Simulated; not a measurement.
**Mg_i (8-fold void) in MgS (Fm-3m), charge +1**

One charge state (+1) of a self-interstitial in MgS (Fm-3m), run in a cell of 54 host atoms with 1 Mg put in.

Calculated with an electronic-structure code; plane-wave PAW DFT, PBEsol; relaxation and single points of a defect supercell at fixed charge in a uniform background.

**1. Starting point**

The cell holds 55 atoms: 28 Mg and 27 S. Cell: a = 10.992 Å, b = 10.992 Å, c = 10.992 Å, α = 60.0°, β = 60.0°, γ = 60.0°. It derives from MgS (space group Fm-3m). Nearest the centre at fractional (0.250, 0.250, 0.917): Mg55 at 0.00 Å, Mg25 at 2.24 Å, S2 at 2.24 Å, S12 at 2.24 Å, Mg19 at 2.24 Å, Mg7 at 2.24 Å, S24 at 2.24 Å, Mg29 at 2.24 Å. The cell carries charge +1.

Known beforehand: the electronic dielectric constant, 5.53, and the static one, 14.81, from a response run on this crystal (DFPT, PBEsol) at that run's own cell.

The cell's shortest repeat is 11.0 Å.

The total moment is held at 1 μB.

**2. Relaxation, PBEsol**

Each atom starts 0.05 Å or so off its site in a random direction: a symmetric start keeps its symmetry, and would miss off-centre moves and Jahn–Teller distortions. Forces are taken at one point at (¼, ¼, ¼). The cell holds 1 electron fewer than the neutral one, with a uniform background that keeps it neutral on the whole. The electron count is odd, so at least one spin is unpaired; this run locks the moment at 1 μB.

Contents of qp1_M1.relax/input.yaml:

```yaml
crystal:
  lattice:
    - [0.0, 7.77285385, 7.77285385]
    - [7.77285385, 0.0, 7.77285385]
    - [7.77285385, 7.77285385, 0.0]
  atoms:
    - { symbol: Mg, position: [0.0, 0.0, 0.0] }
    - { symbol: S, position: [0.16666667, 0.16666667, 0.16666667] }
    - { symbol: Mg, position: [0.0, 0.0, 0.33333333] }
    - { symbol: S, position: [0.16666667, 0.16666667, 0.5] }
    - { symbol: Mg, position: [0.0, 0.0, 0.66666667] }
    - { symbol: S, position: [0.16666667, 0.16666667, 0.83333333] }
    - { symbol: Mg, position: [0.0, 0.33333333, 0.0] }
    - { symbol: S, position: [0.16666667, 0.5, 0.16666667] }
    - { symbol: Mg, position: [0.0, 0.33333333, 0.33333333] }
    - { symbol: S, position: [0.16666667, 0.5, 0.5] }
    - { symbol: Mg, position: [0.0, 0.33333333, 0.66666667] }
    - { symbol: S, position: [0.16666667, 0.5, 0.83333333] }
    - { symbol: Mg, position: [0.0, 0.66666667, 0.0] }
    - { symbol: S, position: [0.16666667, 0.83333333, 0.16666667] }
    - { symbol: Mg, position: [0.0, 0.66666667, 0.33333333] }
    - { symbol: S, position: [0.16666667, 0.83333333, 0.5] }
    - { symbol: Mg, position: [0.0, 0.66666667, 0.66666667] }
    - { symbol: S, position: [0.16666667, 0.83333333, 0.83333333] }
    - { symbol: Mg, position: [0.33333333, 0.0, 0.0] }
    - { symbol: S, position: [0.5, 0.16666667, 0.16666667] }
    - { symbol: Mg, position: [0.33333333, 0.0, 0.33333333] }
    - { symbol: S, position: [0.5, 0.16666667, 0.5] }
    - { symbol: Mg, position: [0.33333333, 0.0, 0.66666667] }
    - { symbol: S, position: [0.5, 0.16666667, 0.83333333] }
    - { symbol: Mg, position: [0.33333333, 0.33333333, 0.0] }
    - { symbol: S, position: [0.5, 0.5, 0.16666667] }
    - { symbol: Mg, position: [0.33333333, 0.33333333, 0.33333333] }
    - { symbol: S, position: [0.5, 0.5, 0.5] }
    - { symbol: Mg, position: [0.33333333, 0.33333333, 0.66666667] }
    - { symbol: S, position: [0.5, 0.5, 0.83333333] }
    - { symbol: Mg, position: [0.33333333, 0.66666667, 0.0] }
    - { symbol: S, position: [0.5, 0.83333333, 0.16666667] }
    - { symbol: Mg, position: [0.33333333, 0.66666667, 0.33333333] }
    - { symbol: S, position: [0.5, 0.83333333, 0.5] }
    - { symbol: Mg, position: [0.33333333, 0.66666667, 0.66666667] }
    - { symbol: S, position: [0.5, 0.83333333, 0.83333333] }
    - { symbol: Mg, position: [0.66666667, 0.0, 0.0] }
    - { symbol: S, position: [0.83333333, 0.16666667, 0.16666667] }
    - { symbol: Mg, position: [0.66666667, 0.0, 0.33333333] }
    - { symbol: S, position: [0.83333333, 0.16666667, 0.5] }
    - { symbol: Mg, position: [0.66666667, 0.0, 0.66666667] }
    - { symbol: S, position: [0.83333333, 0.16666667, 0.83333333] }
    - { symbol: Mg, position: [0.66666667, 0.33333333, 0.0] }
    - { symbol: S, position: [0.83333333, 0.5, 0.16666667] }
    - { symbol: Mg, position: [0.66666667, 0.33333333, 0.33333333] }
    - { symbol: S, position: [0.83333333, 0.5, 0.5] }
    - { symbol: Mg, position: [0.66666667, 0.33333333, 0.66666667] }
    - { symbol: S, position: [0.83333333, 0.5, 0.83333333] }
    - { symbol: Mg, position: [0.66666667, 0.66666667, 0.0] }
    - { symbol: S, position: [0.83333333, 0.83333333, 0.16666667] }
    - { symbol: Mg, position: [0.66666667, 0.66666667, 0.33333333] }
    - { symbol: S, position: [0.83333333, 0.83333333, 0.5] }
    - { symbol: Mg, position: [0.66666667, 0.66666667, 0.66666667] }
    - { symbol: S, position: [0.83333333, 0.83333333, 0.83333333] }
    - { symbol: Mg, position: [0.25, 0.25, 0.916667] }
  host:
    repeats: [3, 3, 3]
    atoms:
      - { symbol: Mg, position: [0.0, 0.0, 0.0] }
      - { symbol: S, position: [0.5, 0.5, 0.5] }
total_charge: 1
basis:
  ecutwfc: 420
  xc_grid: 2
hamiltonian:
  xc: pbesol
kpoints:
  mp_grid: { grid: [1, 1, 1], shift: [0.25, 0.25, 0.25] }
magnetization:
  spin_polarized: true
  initial_magnetization: 1
  spin_locking: { lock_magnetization: hard }
scf:
  occupations: { method: fixed }
  max_iter: 100
output:
  forces: true
  charged_corrections:
    epsilon: 5.53
    static_epsilon: 14.81
    defect_position: [0.25, 0.25, 0.916667]
relax:
  f_tol: 0.02
  max_steps: 80
  random_displacement: { amplitude: 0.05, seed: 3256 }
checkpoint:
  write: "../qp1_M1.relax.run"
  compress: false
  write_wavefunctions: true
  write_every: 100000
```

On the command line:

```sh
$ dft run input.yaml --threads 4 --pin off --max-ram 7536MiB --backend cpu --events-out ev --progress --plain --runs-dir out
```

Numbers of over 12 decimals in the logs are rounded to 6 here.

Output:

```text
[... repeated set-up lines and file paths are left out, and long positions are rounded to six places ...]
Engine: dft, aarch64-unknown-linux-gnu
Pseudopotentials: kind: paw
Pseudopotential: Mg, paw, valence charge 10, recommended cutoff 420 eV (normal), Mg.paw
Pseudopotential: S, paw, valence charge 6, recommended cutoff 420 eV (normal), S.paw
Functional definition: PBEsol
  exchange = pbesol_x
  correlation = pbesol_c
Crystal: 55 atoms, lattice volume = 939.229 Å³
Basis set: ecut = 420 eV, 18197 PW (Γ), exchange–correlation on 150×150×150 points (8 copies of the dense FFT grid, shifted against one another)
Bands: 276, of which v1, the nominal top of the filled ones, is band 221 counted from 1 (220 counted from 0)
Symmetry: 1 space group operations
k-points: 1
Non-local potential: Mg, projectors of the file, l = 0: 3, l = 1: 2, l = 2: 1
Non-local potential: S, projectors of the file, l = 0: 2, l = 1: 2, l = 2: 2
PAW form: soft (Blöchl's): semilocal exchange-correlation on the pseudo side does not see the compensation charge
PAW frozen core: Mg, regenerated for the run's functional, and the local potential with it (the file was generated under x = pbe(κ = 0.804, μ = 0.219515), c = pbe(β = 0.066725))
PAW frozen core: S, regenerated for the run's functional, and the local potential with it (the file was generated under x = pbe(κ = 0.804, μ = 0.219515), c = pbe(β = 0.066725))
PAW one-centre angular grid: Mg, 110 points (default); XC on 64 Gauss nodes
PAW one-centre angular grid: S, 110 points (default); XC on 64 Gauss nodes
Initial density: superposition of atomic densities (chi_scale 0.1, normalization cell, long waves kept (reshape's long-wave potential 0.17 eV rms))
Starting moments: Σ|m| = 1 μB on 55 of 55 sites
Initial wavefunctions: pseudopotential atomic-orbital guess
Functional: x = pbesol(κ = 0.804, μ = 0.123457), c = pbesol(β = 0.046)
SCF iter   1: F=—  HF=-77509.407878 eV  |F-HF|=—  |Δ(HF+E_count)|=         —  Δρ=2.07e-2 (↑1.88e-2 ↓2.07e-2)  dr2=1.38e1  dr2_m=6.26e-2  M=1.000 μB ∫|m|=1.007 μB  β_m=0.30  ethr=3.10e-3  ⟨swp⟩=5.0  Hψ=1598  notcnv=0  defer=104
preconditioner: auto → Resta (q_TF=auto, 2.405 Å⁻¹)  ε∞=3.9  [insulator: Δε(μ)=0.084 eV  Ē_g=10.450 eV  n_scr=228 (ndim 8)  ℏωp=17.8 eV  f_vac=0.000  ε∞_Penn≈3.9]
spin=Collinear: Resta preconditioning applied to the charge; magnetization (m = ρ↑ − ρ↓) channel mixes plain (no charge-response kernel on spin).
SCF iter   2: F=—  HF=-77507.479418 eV  |F-HF|=—  |Δ(HF+E_count)|=    1.93e0  Δρ=1.44e-2 (↑1.31e-2 ↓1.44e-2)  dr2=6.19e0  dr2_m=2.88e-2  M=1.000 μB ∫|m|=1.010 μB  β_m=0.60  ethr=3.10e-3  ⟨swp⟩=3.0  Hψ=601  notcnv=0  defer=106
SCF iter   3: F=—  HF=-77506.775691 eV  |F-HF|=—  |Δ(HF+E_count)|=   7.04e-1  Δρ=3.91e-3 (↑3.91e-3 ↓2.41e-3)  dr2=4.54e-1  dr2_m=2.24e-2  M=1.000 μB ∫|m|=1.044 μB  β_m=0.80  ethr=1.40e-3  ⟨swp⟩=3.5  Hψ=762  notcnv=0  defer=107
SCF iter   4: F=—  HF=-77506.843165 eV  |F-HF|=—  |Δ(HF+E_count)|=   6.75e-2  Δρ=2.57e-3 (↑2.57e-3 ↓1.00e-3)  dr2=2.23e-1  dr2_m=1.28e-2  M=1.000 μB ∫|m|=1.064 μB  β_m=0.72  ethr=1.03e-4  ⟨swp⟩=3.0  Hψ=977  notcnv=0  defer=107
SCF iter   5: F=—  HF=-77506.838857 eV  |F-HF|=—  |Δ(HF+E_count)|=   4.31e-3  Δρ=1.66e-3 (↑1.66e-3 ↓2.67e-4)  dr2=7.61e-2  dr2_m=5.96e-3  M=1.000 μB ∫|m|=1.076 μB  β_m=0.79  ethr=5.05e-5  ⟨swp⟩=3.0  Hψ=587  notcnv=0  defer=107
SCF iter   6: F=—  HF=-77506.835825 eV  |F-HF|=—  |Δ(HF+E_count)|=   3.03e-3  Δρ=8.65e-4 (↑8.65e-4 ↓1.08e-4)  dr2=2.16e-2  dr2_m=1.59e-3  M=1.000 μB ∫|m|=1.081 μB  β_m=0.90  ethr=1.73e-5  ⟨swp⟩=3.0  Hψ=570  notcnv=0  defer=107
SCF iter   7: F=—  HF=-77506.834931 eV  |F-HF|=—  |Δ(HF+E_count)|=   8.94e-4  Δρ=3.56e-4 (↑3.56e-4 ↓3.92e-5)  dr2=3.19e-3  dr2_m=2.78e-4  M=1.000 μB ∫|m|=1.085 μB  β_m=0.95  ethr=4.89e-6  ⟨swp⟩=3.5  Hψ=762  notcnv=0  defer=107
SCF iter   8: F=—  HF=-77506.834533 eV  |F-HF|=—  |Δ(HF+E_count)|=   3.99e-4  Δρ=1.01e-4 (↑1.01e-4 ↓3.09e-5)  dr2=3.19e-4  dr2_m=2.01e-5  M=1.000 μB ∫|m|=1.088 μB  β_m=0.97  ethr=7.23e-7  ⟨swp⟩=2.0  Hψ=745  notcnv=0  defer=107
SCF iter   9: F=—  HF=-77506.834511 eV  |F-HF|=—  |Δ(HF+E_count)|=   2.17e-5  Δρ=6.40e-5 (↑6.40e-5 ↓1.03e-5)  dr2=1.04e-4  dr2_m=8.90e-6  M=1.000 μB ∫|m|=1.090 μB  β_m=0.91  ethr=7.24e-8  ⟨swp⟩=2.5  Hψ=893  notcnv=0  defer=107
SCF iter  10: F=—  HF=-77506.834508 eV  |F-HF|=—  |Δ(HF+E_count)|=   2.84e-6  Δρ=2.79e-5 (↑2.79e-5 ↓3.10e-6)  dr2=1.94e-5  dr2_m=1.70e-6  M=1.000 μB ∫|m|=1.090 μB  β_m=0.95  ethr=2.35e-8  ⟨swp⟩=2.0  Hψ=523  notcnv=0  defer=107
SCF iter  11: F=—  HF=-77506.834508 eV  |F-HF|=—  |Δ(HF+E_count)|=   3.68e-7  Δρ=7.87e-6 (↑7.87e-6 ↓1.30e-6)  dr2=1.51e-6  dr2_m=1.36e-7  M=1.000 μB ∫|m|=1.089 μB  β_m=0.92  ethr=2.27e-9  ⟨swp⟩=4.0  Hψ=1444  notcnv=0
SCF iter  12: F=-77506.834508 eV  HF=-77506.834508 eV  |F-HF|=3.67e-8  |Δ(HF+E_count)|=   2.48e-8  Δρ=1.69e-6 (↑1.69e-6 ↓3.05e-7)  dr2=7.30e-8  dr2_m=6.11e-9  M=1.000 μB ∫|m|=1.089 μB  ethr=3.42e-10  ⟨swp⟩=3.0  Hψ=1159  notcnv=0
SCF 1 converged in 12 iterations: F = -77506.834508 eV  dr2 = 7.30e-8
  greatest PAW one-centre occupation: 1.001 electrons in one spin orbital (limit 2), on the Mg atom at site 54 (counted from 0), in its partial waves of l = 1
relax step   1: F+E_penalty+E_count = -77506.83450770 eV  Δ(F+E_penalty+E_count) = +0.000e0 eV  max|allowed force component| = 2.984e0 eV/Å  Δτ_max = 0.0000 Å  (12 SCF iters, dr2 threshold 1.00e-5 eV, accepted)
[... the SCF cycles and remarks between the steps are left out from here to the last step ...]
relax step   2: F+E_penalty+E_count = -77509.86338030 eV  Δ(F+E_penalty+E_count) = -3.029e0 eV  max|allowed force component| = 1.343e0 eV/Å  Δτ_max = 0.1967 Å  (6 SCF iters, dr2 threshold 1.00e-4 eV, accepted)
relax step   3: F+E_penalty+E_count = -77510.83767961 eV  Δ(F+E_penalty+E_count) = -9.743e-1 eV  max|allowed force component| = 6.683e-1 eV/Å  Δτ_max = 0.2000 Å  (6 SCF iters, dr2 threshold 1.00e-4 eV, accepted)
relax step   4: F+E_penalty+E_count = -77511.19438042 eV  Δ(F+E_penalty+E_count) = -3.567e-1 eV  max|allowed force component| = 1.841e-1 eV/Å  Δτ_max = 0.1955 Å  (5 SCF iters, dr2 threshold 9.04e-5 eV, accepted)
relax step   5: F+E_penalty+E_count = -77511.22737966 eV  Δ(F+E_penalty+E_count) = -3.300e-2 eV  max|allowed force component| = 1.706e-1 eV/Å  Δτ_max = 0.2000 Å  (7 SCF iters, dr2 threshold 2.57e-6 eV, accepted)
relax step   6: F+E_penalty+E_count = -77511.24309244 eV  Δ(F+E_penalty+E_count) = -1.571e-2 eV  max|allowed force component| = 4.015e-2 eV/Å  Δτ_max = 0.0361 Å  (5 SCF iters, dr2 threshold 2.21e-6 eV, accepted)
SCF iter   1: F=—  HF=-77511.244093 eV  |F-HF|=—  |Δ(HF+E_count)|=         —  Δρ=1.16e-4 (↑1.07e-4 ↓1.16e-4)  dr2=4.41e-4  dr2_m=2.64e-6  M=1.000 μB ∫|m|=1.054 μB  β_m=0.30  ethr=7.25e-7  ⟨swp⟩=5.0  Hψ=996  notcnv=0  defer=107
SCF iter   2: F=—  HF=-77511.244034 eV  |F-HF|=—  |Δ(HF+E_count)|=   5.85e-5  Δρ=8.36e-5 (↑7.75e-5 ↓8.36e-5)  dr2=2.17e-4  dr2_m=1.38e-6  M=1.000 μB ∫|m|=1.054 μB  β_m=0.65  ethr=9.99e-8  ⟨swp⟩=1.0  Hψ=590  notcnv=0  defer=107
SCF iter   3: F=—  HF=-77511.243958 eV  |F-HF|=—  |Δ(HF+E_count)|=   7.60e-5  Δρ=9.16e-6 (↑9.16e-6 ↓9.10e-6)  dr2=2.50e-6  dr2_m=1.30e-8  M=1.000 μB ∫|m|=1.054 μB  β_m=0.78  ethr=4.92e-8  ⟨swp⟩=2.0  Hψ=827  notcnv=0  defer=99
SCF iter   4: F=—  HF=-77511.243651 eV  |F-HF|=—  |Δ(HF+E_count)|=   3.07e-4  Δρ=1.85e-6 (↑1.82e-6 ↓1.85e-6)  dr2=1.43e-7  dr2_m=7.95e-10  M=1.000 μB ∫|m|=1.054 μB  β_m=0.85  ethr=5.66e-10  ⟨swp⟩=2.0  Hψ=760  notcnv=0  defer=99
SCF iter   5: F=-77511.243651 eV  HF=-77511.243651 eV  |F-HF|=2.91e-10  |Δ(HF+E_count)|=   6.45e-9  Δρ=4.53e-7 (↑4.20e-7 ↓4.53e-7)  dr2=7.09e-9  dr2_m=1.10e-10  M=1.000 μB ∫|m|=1.054 μB  ethr=2.27e-11  ⟨swp⟩=3.5  Hψ=1443  notcnv=0
SCF 7 converged in 5 iterations: F = -77511.243651 eV  dr2 = 7.09e-9
relax step   7: F+E_penalty+E_count = -77511.24365143 eV  Δ(F+E_penalty+E_count) = -5.590e-4 eV  max|allowed force component| = 8.349e-3 eV/Å  Δτ_max = 0.0095 Å  (5 SCF iters, accepted)
NSCF: frozen V_eff on 1 k-points
the band table was solved once a step of the walk had ended and its energy, with any forces and stress, was formed, with the checks that follow a solve (2337 applications of the Hamiltonian). They found nothing against the state; [...]
SCF converged after 5 iterations
Magnetization: 1.0000 μB (221.0000 up, 220.0000 down)
Absolute magnetization: 1.0546 μB (∫|ρ↑−ρ↓|, with the PAW one-centre terms)
Spin contamination: 0.0024 ħ² per cell (⟨S²⟩ above its minimum at these occupations)
Per-site moments (μB) at R_I (Å): [(0.000994513, 1.057944), (0.021239, 0.957139), (0.013107, 1.013787), [... 52 left out ...]
Free energy (F): -77511.243651 eV
Harris-Foulkes:  -77511.243651 eV  (|F-HF|=2.91e-10)
Internal energy: -77511.243651 eV  (E = F + TS)
E sigma→0 (E₀):  -77511.243651 eV
Fermi energy:    9.387036 (↑ 9.387036, ↓ 6.609296) eV
--- Per-component energies (eV) ---
  E_band       = -9109.575545
  E_kinetic    = 5094.664271
  E_local      = -46311.046631  (includes V_loc(G=0)·N_el)
  E_nonlocal   = 3450.538981
  E_hartree    = 16504.494222
  E_xc         = -3444.261544
  E_vxc        = -3461.643235  (∫ρ·V_xc dr)
  E_paw        = -23652.020658  (= ΣΔE_a)
  E_vpaw       = -891.078059  (= ΣTr[D̂ρ^β])
  E_aug_tail   = -0.000033  (compensation charges beyond the density's cutoff)
  E_ewald      = -29156.933035
  E_core_change = 3.320775  (= ΣΔE_core)
  E_smearing   = -0.000000  (= −TS)
  E_closure    = -0.000000  (closes the sum)
  E_deformation_potential = 13.922502  (in the stress; not in F)
  Σ components = -77511.243651   (vs F -77511.243651, Δ=0.00e0)
--- Forces (eV/Å), atoms counted from 1 ---
  atom   1  Mg    -0.00015440    -0.00095494     0.00111738
  atom   2  S      0.00146941     0.00409506     0.00363460
  [... 3 atoms left out ...]
  atom   6  S     -0.00367886    -0.00076224    -0.00700963
  atom   7  Mg     0.00072639     0.00027940     0.00008403
  [... 1 atom left out ...]
  atom   9  Mg     0.00239534     0.00006684     0.00073269
  [... 2 atoms left out ...]
  atom  12  S      0.00665798     0.00111258    -0.00091260
  [... 6 atoms left out ...]
  atom  19  Mg    -0.00061605     0.00053260     0.00022757
  [... 4 atoms left out ...]
  atom  24  S      0.00180129     0.00834930    -0.00293018
  atom  25  Mg     0.00132692     0.00035033     0.00569497
  [... 3 atoms left out ...]
  atom  29  Mg     0.00059681     0.00041184     0.00244448
  [... 25 atoms left out ...]
  atom  55  Mg    -0.00238103    -0.00568980     0.00680736
  max |Σ_I F_I| component: 2.30e-5 eV/Å
--- Charged-cell corrections in eV (Makov–Payne, q = +1.000 e, ε = 14.810) ---
  F (periodic)     = -77511.243651  (uncorrected; the corrections below are reported, never added to it)
  E_corr1          = +0.143378  (monopole, q²α_M/2εL)
  F Makov-Payne    = -77511.100273  (F + E_corr1; no measured alignment; for a localised charge, not one spread in a band: unchecked)
  no potential alignment in this run, which stands beside a crystal: run the host's input off dft write-host-input, and read the two finished runs by dft place-levels (neither reads a slab, a wire or a sheet, whose cell leaves a vacuum)
--- Band table (eV) ---
  k-point 0 ↑: bands = ["-67.7672", "-67.7653", "-67.7616", "-67.6958", [... 268 left out ...] "13.9243", "14.0323", "14.1357", "14.1359"]
  k-point 0 ↓: bands = ["-67.7658", "-67.7639", "-67.7602", "-67.6954", [... 268 left out ...] "13.9714", "14.0438", "14.1496", "14.1499"]
--- Relaxed structure (7 steps of the walk, 7 accepted, 0 SCFs on fresh bases) ---
  F+E_penalty+E_count = -77511.24365143 eV   max|allowed force component| = 8.349e-3 eV/Å
  atoms:
    - { symbol: Mg, position: [-0.001782, -0.001937, 0.001488] }
    - { symbol: S, position: [0.153366, 0.153276, 0.184556] }
    [... 3 atoms left out ...]
    - { symbol: S, position: [0.174294, 0.174169, 0.840867] }
    - { symbol: Mg, position: [-0.035220, 0.342412, 0.009070] }
    [... 1 atom left out ...]
    - { symbol: Mg, position: [-0.000979, 0.331360, 0.334585] }
    [... 2 atoms left out ...]
    - { symbol: S, position: [0.153662, 0.517608, 0.819963] }
    [... 6 atoms left out ...]
    - { symbol: Mg, position: [0.342526, -0.035424, 0.009092] }
    [... 4 atoms left out ...]
    - { symbol: S, position: [0.517829, 0.153540, 0.819845] }
    - { symbol: Mg, position: [0.362521, 0.362408, 0.029068] }
    [... 3 atoms left out ...]
    - { symbol: Mg, position: [0.342570, 0.342370, 0.631467] }
    [... 25 atoms left out ...]
    - { symbol: Mg, position: [0.267545, 0.267286, 0.934368] }
```

It took 2.7 min on 4 threads of Arm Neoverse V1, shared host; peak memory 2.9 GiB.

Relaxation path:

```
step  energy less that of the first step (eV)  largest force component (eV/Å)
   1                                   0.0000                          2.9841
   2                                  -3.0289                          1.3427
   3                                  -4.0032                          0.6683
   4                                  -4.3599                          0.1841
   5                                  -4.3929                          0.1706
   6                                  -4.4086                          0.0401
   7                                  -4.4091                          0.0083
```

The atoms that moved most (Å, from the sites as typed, ahead of the random displacement, the mean shift of all atoms taken out):

```
atom      dx      dy      dz  length
Mg25   0.451   0.451   0.451   0.781
Mg55   0.271   0.272   0.269   0.469
Mg19  -0.205   0.140  -0.206   0.323
 Mg7   0.140  -0.205  -0.205   0.322
Mg29  -0.204  -0.204   0.140   0.321
  S2   0.034   0.034  -0.209   0.215
 S24  -0.208   0.032   0.035   0.213
 S12   0.032  -0.207   0.034   0.212
```

The largest force component ends at 0.0083 eV/Å, within the tolerance of 0.02 eV/Å. The energy fell by 4.41 eV, counted from the randomly displaced start.

Neighbours of Mg55 at the end:

```
atom  distance (Å)
  S2         2.320
 S24         2.321
 S12         2.322
  S6         2.512
Mg25         2.556
Mg19         2.762
 Mg7         2.762
Mg29         2.763
```

(Continued in part 2 of 2.)

[Logs are printed without paths, hosts, clocks, repeated set-up lines and the standing remarks that a program may print on its own settings, such as how far it seeks lower states.]

[Hosts, paths, dates, database ids (printed as entryN), source tags and the programs' standing remarks are cut or masked in the printed files.]

[A defect's name tells the site on which it was built; relaxed atoms can leave that site.]

[For some hosts the program warned that the k-mesh of the response run may be too coarse for force constants and the static dielectric constant; such warnings are not shown here.]
